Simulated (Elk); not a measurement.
# Which kernel shows the exciton? All-electron spectra of Be2C (Fm-3m)

Aim: the absorption spectrum of Be2C (Fm-3m) from independent particles, RPA, two TDDFT kernels and the Bethe-Salpeter equation.

Main program and level: Elk 11.2.3 (patched build); PBE with a scissors shift, linear response and BSE, all-electron APW+lo.

Most raw output is cut from this account.

The database entry behind the starting cell differs from later determinations by our own check (0.1 to 0.3 % short, probably kX units), so it need not match the best structure at ambient conditions.

### 1. The starting structure

Symmetry: Fm-3m, No. 225, cubic system. Conventional cell: a = 4.330 Å, b = 4.330 Å, c = 4.330 Å, α = 90.00°, β = 90.00°, γ = 90.00°. Nearest to Be lie 4 C at 1.87 Å. C has 8 Be at 1.87 Å nearest. Farther neighbours are not listed.

The cell and positions come from the Crystallography Open Database and are kept as given unless a step says otherwise.

### 2. Ground state

Input file elk.in:

```
tasks
  0

xctype
  20

rgkmax
  8.5

gmaxvr
  18.0

lmaxapw
  10

lmaxo
  8

nxlo
  2

lorbcnd
  .true.

autolinengy
  .true.

tshift
  .false.

ngridk
  8 8 8

swidth
  0.0005

maxscl
  80

sppath
  './'

avec
  -0.0000000000 4.0912570598 4.0912570598
  4.0912570598 0.0000000000 4.0912570598
  4.0912570598 4.0912570598 -0.0000000000

atoms
  2
  'Be.in'
  2
  0.2500000000 0.2500000000 0.2500000000
  0.7500000000 0.7500000000 0.7500000000
  'C.in'
  1
  0.0000000000 0.0000000000 0.0000000000
```

Launch:

```sh
> OMP_NUM_THREADS=4 elk > log
```

It took 15 s on 4 threads of Arm Neoverse V1, shared host; peak memory 0.14 GiB.

Gap 1.17 eV, least direct gap 4.13 eV on this mesh.

### 3. TB09 potential

The TB09 potential is fitted to give wider gaps than a GGA at the cost of a density functional; the difference of the two least direct gaps sets the scissors shift.

Edit elk.in of step 2 so:

```diff
@@ -4,3 +4,3 @@
 xctype
-  20
+  100 208 12
 
@@ -18,9 +18,3 @@
 
-nxlo
-  2
-
 lorbcnd
-  .true.
-
-autolinengy
   .true.
@@ -37,3 +31,12 @@
 maxscl
-  80
+  35
+
+mixtype
+  3
+
+epspot
+  1.e-5
+
+epsengy
+  1.0
```

Launch:

```sh
> OMP_NUM_THREADS=4 elk > log
```

It took 38 s on 4 threads; peak memory 0.14 GiB.

Gap 1.81 eV, least direct gap 4.90 eV on this mesh. The potential's own target was not met, but the gap had settled. The shift taken is 0.766 eV.

### 4. Shifted mesh for spectra

Spectra converge faster on a mesh shifted off the symmetry points, so the states are solved again there.

Edit elk.in of step 3 so:

```diff
@@ -4,3 +4,3 @@
 xctype
-  100 208 12
+  20
 
@@ -18,3 +18,9 @@
 
+nxlo
+  2
+
 lorbcnd
+  .true.
+
+autolinengy
   .true.
@@ -25,3 +31,3 @@
 ngridk
-  8 8 8
+  4 4 4
 
@@ -31,12 +37,9 @@
 maxscl
-  35
+  80
 
-mixtype
-  3
+vkloff
+  0.05 0.15 0.25
 
-epspot
-  1.e-5
-
-epsengy
-  1.0
+nempty
+  10
```

Launch:

```sh
> OMP_NUM_THREADS=4 elk > log
```

It took 31 s on 4 threads; peak memory 0.16 GiB.

Gap 1.37 eV, least direct gap 4.24 eV on this mesh.

### 5. Independent particles

The simplest spectrum: a sum over transitions, no local fields.

Edit elk.in of step 4 so:

```diff
@@ -1,3 +1,4 @@
 tasks
-  0
+  120
+  121
 
@@ -33,8 +34,2 @@
 
-swidth
-  0.0005
-
-maxscl
-  80
-
 vkloff
@@ -44,2 +39,20 @@
   10
+
+swidth
+  0.00551
+
+scissor
+  0.02814
+
+gmaxrf
+  2.5
+
+wplot
+  277 100 0
+  0.0 0.5107
+
+optcomp
+  1 1
+  2 2
+  3 3
```

Launch:

```sh
> OMP_NUM_THREADS=4 elk > log
```

Run time: 1.5 s. Hardware: 4 threads; peak memory 0.09 GiB.

ε(0) = 7.51, tallest peak 42.9 at 8.13 eV.

### 6. RPA with local fields

Local fields come in through the Hartree kernel.

Edit elk.in of step 5 so:

```diff
@@ -1,4 +1,3 @@
 tasks
-  120
-  121
+  320
 
@@ -47,3 +46,3 @@
 gmaxrf
-  2.5
+  1.5
 
@@ -57,2 +56,5 @@
   3 3
+
+fxctype
+  1
```

Launch:

```sh
> OMP_NUM_THREADS=4 elk > log
```

Run time: 2.5 s. Hardware: 4 threads; peak memory 0.1 GiB.

ε(0) = 7.13, tallest peak 41.7 at 8.18 eV.

### 7. Bootstrap kernel

The bootstrap kernel is long-ranged and tied to the screening, and can bind an exciton.

Edit elk.in of step 6 so:

```diff
@@ -58,3 +58,3 @@
 fxctype
-  1
+  210
```

Launch:

```sh
> OMP_NUM_THREADS=4 elk > log
```

The job ended after 2.5 s (4 threads; peak memory 0.1 GiB; 8.6 s of CPU time).

ε(0) = 7.91, tallest peak 38.8 at 7.73 eV.

### 8. Adiabatic LDA kernel

A local kernel lacks the 1/q² term that binds excitons in a solid.

Edit elk.in of step 7 so:

```diff
@@ -58,3 +58,3 @@
 fxctype
-  210
+  3
```

Launch:

```sh
> OMP_NUM_THREADS=4 elk > log
```

It took 3 s on 4 threads; peak memory 0.1 GiB; 9.3 s of CPU time.

ε(0) = 7.25, tallest peak 42.3 at 8.18 eV.

### 9. Inverse dielectric matrix

The static inverse dielectric matrix screens the electron-hole attraction in the next steps.

Edit elk.in of step 8 so:

```diff
@@ -1,3 +1,3 @@
 tasks
-  320
+  180
 
@@ -46,3 +46,3 @@
 gmaxrf
-  1.5
+  2.5
 
@@ -56,5 +56,2 @@
   3 3
-
-fxctype
-  3
```

Launch:

```sh
> OMP_NUM_THREADS=4 elk > log
```

It took 23 s on 4 threads; peak memory 0.1 GiB.

### 10. BSE

Light makes an electron and a hole together. The Bethe-Salpeter equation adds their screened attraction and their exchange, in a window of bands around the gap.

Edit elk.in of step 9 so:

```diff
@@ -1,3 +1,5 @@
 tasks
-  180
+  185
+  186
+  187
 
@@ -57,2 +59,8 @@
 
+nvbse
+  4
+
+ncbse
+  4
+
 sppath
```

Launch:

```sh
> OMP_NUM_THREADS=4 elk > log
```

Wall time 52 s (4 threads); peak memory 0.15 GiB; 3.6 min of CPU time.

ε(0) = 8.29, tallest peak 38.6 at 7.17 eV; lowest state 4.552 eV.

Broadening 0.15 eV; scissors 0.77 eV from TB09; shifted mesh; transition window only; mean of xx, yy and zz. Limits: finite bands, cutoff and mesh; coarse k mesh; exciton not shown settled in the k mesh. Table of ε₂, BSE by photon energy; read off at these points:

photon energy (eV), ε₂, BSE and a bar:
```
    0.000        0.0 
    0.250        0.0 
    0.500        0.0 
    0.750        0.0 
    1.000        0.1 
    1.250        0.1 
    1.500        0.1 
    1.750        0.1 
    2.000        0.1 
    2.250        0.1 
    2.500        0.2 
    2.750        0.2 
    3.000        0.3 
    3.250        0.3 
    3.500        0.4 
    3.750        0.6 
    4.000        0.9 #
    4.250        1.6 #
    4.500        4.7 ####
    4.750        9.8 ########
    4.816       10.1 ########
    5.000        8.3 ######
    5.250        4.3 ###
    5.500        2.7 ##
    5.750        3.3 ###
    6.000        6.8 #####
    6.250       19.9 ###############
    6.500       26.7 #####################
    6.750       31.6 #########################
    7.000       33.9 ##########################
    7.174       38.6 ##############################
    7.250       37.2 #############################
    7.500       29.0 #######################
    7.750       19.2 ###############
    8.000       10.9 ########
    8.250        6.2 #####
    8.500        5.0 ####
    8.750        3.5 ###
    9.000        3.7 ###
    9.250        3.5 ###
    9.500        2.6 ##
    9.750        1.8 #
   10.000        1.9 #
   10.250        1.7 #
   10.500        2.0 ##
   10.750        2.6 ##
   11.000        3.0 ##
   11.250        2.7 ##
   11.500        3.1 ##
   11.750        3.1 ##
   12.000        2.5 ##
   12.250        2.4 ##
   12.500        1.8 #
   12.750        1.8 #
   13.000        1.6 #
   13.250        1.5 #
   13.500        1.3 #
   13.750        1.4 #
```

### 11. BSE, triplet (no exchange term)

Edit elk.in of step 10 so:

```diff
@@ -65,2 +65,5 @@
 
+hxbse
+  .false.
+
 sppath
```

Launch:

```sh
> OMP_NUM_THREADS=4 elk > log
```

It took 35 s on 4 threads; peak memory 0.14 GiB; 2.3 min of CPU time.

The lowest triplet lies at 4.524 eV; without spin-orbit coupling triplets are dark, so no spectrum is read.

### 12. BSE, no direct term

Edit elk.in of step 11 so:

```diff
@@ -65,3 +65,3 @@
 
-hxbse
+hdbse
   .false.
```

Launch:

```sh
> OMP_NUM_THREADS=4 elk > log
```

Elapsed: 18 s, on 4 threads; peak memory 0.15 GiB; 84 s of CPU time.

ε(0) = 7.00, tallest peak 41.7 at 8.28 eV; lowest state 5.022 eV.

### 13. BSE, fewer transitions

Edit elk.in of step 12 so:

```diff
@@ -60,9 +60,6 @@
 nvbse
-  4
+  3
 
 ncbse
-  4
-
-hdbse
-  .false.
+  3
```

Launch:

```sh
> OMP_NUM_THREADS=4 elk > log
```

It took 37 s on 4 threads; peak memory 0.11 GiB.

ε(0) = 7.96, tallest peak 39.2 at 7.22 eV; lowest state 4.553 eV.

### 14. BSE, beyond Tamm-Dancoff

Edit elk.in of step 13 so:

```diff
@@ -60,6 +60,9 @@
 nvbse
-  3
+  4
 
 ncbse
-  3
+  4
+
+bsefull
+  .true.
```

Launch:

```sh
> OMP_NUM_THREADS=4 elk > log
```

Run time: 2 min. Hardware: 4 threads; peak memory 0.22 GiB; 5.9 min of CPU time.

ε(0) = 8.30, tallest peak 38.9 at 7.17 eV; lowest state 4.551 eV.

### 15. BSE, a keyword of another program

Edit elk.in of step 14 so:

```diff
@@ -65,4 +65,4 @@
 
-bsefull
-  .true.
+nbandso
+  4
```

Launch:

```sh
> OMP_NUM_THREADS=4 elk > log
```

It took 0.01 s on 4 threads; peak memory 0.05 GiB.

The run stopped with an error after 0.01 s.

The program's words: Error(readinput): invalid block name : nbandso

The fault put into this input: a keyword that this program doesn't know.

### 16. The spectra together

All on the shifted 4×4×4 mesh, broadened by 0.15 eV. Times are wall times on 4 threads of Arm Neoverse V1, shared host, good to a factor of about two. BSE times leave out the screening step.

```csv
level,ε(0),tallest peak (eV),height,lowest state (eV),binding (eV),time
independent particles,7.51,8.13,42.9,-,-,1.5 s
RPA with local fields,7.13,8.18,41.7,-,-,2.5 s
bootstrap kernel,7.91,7.73,38.8,-,-,2.5 s
adiabatic LDA kernel,7.25,8.18,42.3,-,-,3 s
BSE,8.29,7.17,38.6,4.552,0.457,52 s
"BSE, triplet (no exchange term)",-,-,-,4.524,0.484,35 s
"BSE, no direct term",7.00,8.28,41.7,5.022,-0.013,18 s
"BSE, fewer transitions",7.96,7.22,39.2,4.553,0.456,37 s
"BSE, beyond Tamm-Dancoff",8.30,7.17,38.9,4.551,0.458,2 min
```

### 17. Outcome

```json
{
 "PBE gap": "1.17 eV",
 "TB09 gap": "1.81 eV (loop not fully converged; the shift rests on it)",
 "lowest exciton, BSE": "4.55 eV (not settled in the k mesh)",
 "kernel nearest to BSE": "bootstrap kernel"
}
```

Judged by the weight under ε₂ up to 1 eV above the direct gap, bootstrap kernel comes nearest to BSE (79 % of it); the others hold 60 % (independent particles), 56 % (adiabatic LDA kernel) and 54 % (RPA with local fields). BSE puts the lowest exciton at 4.55 eV, 0.46 eV under the least direct gap on this mesh; one mesh cell's Coulomb term is 0.53 eV, so the binding is not shown settled. Local fields lower ε(0) from 7.51 to 7.13. BSE gives 8.29 from its narrow window of bands, against 7.00 without the direct term. No kernel puts its tallest peak under the direct gap; smaller peaks under it are not judged by this test. The variant «triplet (no exchange term)» moves the lowest state by −0.027 eV. The variant «no direct term» moves the lowest state by +0.470 eV. The variant «fewer transitions» moves the lowest state by +0.001 eV. The variant «beyond Tamm-Dancoff» moves the lowest state by under 1 meV. The mesh is coarse, so peak shapes are jagged and only trends between levels carry over. The shifted mesh breaks the symmetry, so axes that should agree can differ.

[Paths, hosts, dates, memory and timing lines, banners, echoed tables and standing remarks are left out of the program output.]

[Logs are printed without paths, hosts, clocks, repeated set-up lines and the standing remarks that a program may print on its own settings, such as how far it seeks lower states.]

[Runs of the session that timed out or met a known fault of the program may be left out.]

[Hosts, paths, dates, database ids (printed as entryN), source tags and the programs' standing remarks are cut or masked in the printed files.]
